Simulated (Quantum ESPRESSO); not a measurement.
```
CsBr: optical spectrum from first principles
1.0
     4.28600    0.00000    0.00000
     0.00000    4.28600    0.00000
     0.00000    0.00000    4.28600
Cs Br
1 1
Direct
  0.00000 0.00000 0.00000
  0.50000 0.50000 0.50000
# method: DFT, PBE, plane waves with norm-conserving potentials (PseudoDojo), scalar-relativistic, independent-particle optical response without local fields and without the non-local commutator (and 2 further levels or steps)
# program: Quantum ESPRESSO 7.5
# settings of one run: response mesh 8×8×8, line width 0.3 eV, cutoff 70 Ry
# cost: 4 runs, 9 min in all on 4 MPI ranks of Arm Neoverse V1, shared host (the runs of this entry)
# notes: The database entry behind the starting cell differs from later determinations by our own check (0.1 to 0.3 % short, probably kX units). Excitons and phonon-assisted transitions are missing, and so are local fields; PBE gaps are as a rule too small, which pulls the onset down and ε∞ up. Spin-orbit coupling is left out although heavy atoms are present. epsilon.x leaves out the commutator of the non-local potential, so its intensities are off, as a rule too high.
# electronic dielectric constant ε∞, mean over x, y and z (by symmetry where fewer were run) (independent particles): 3.17
# main peak of Im epsilon, first axis: 6.65 eV
```

[Machine, clock, banner and «Message from routine» lines are left out of the logs.]

[Logs are printed without paths, hosts, clocks, repeated set-up lines and the standing remarks that a program may print on its own settings, such as how far it seeks lower states.]

[Hosts, paths, dates, database ids (printed as entryN), source tags and the programs' standing remarks are cut or masked in the printed files.]
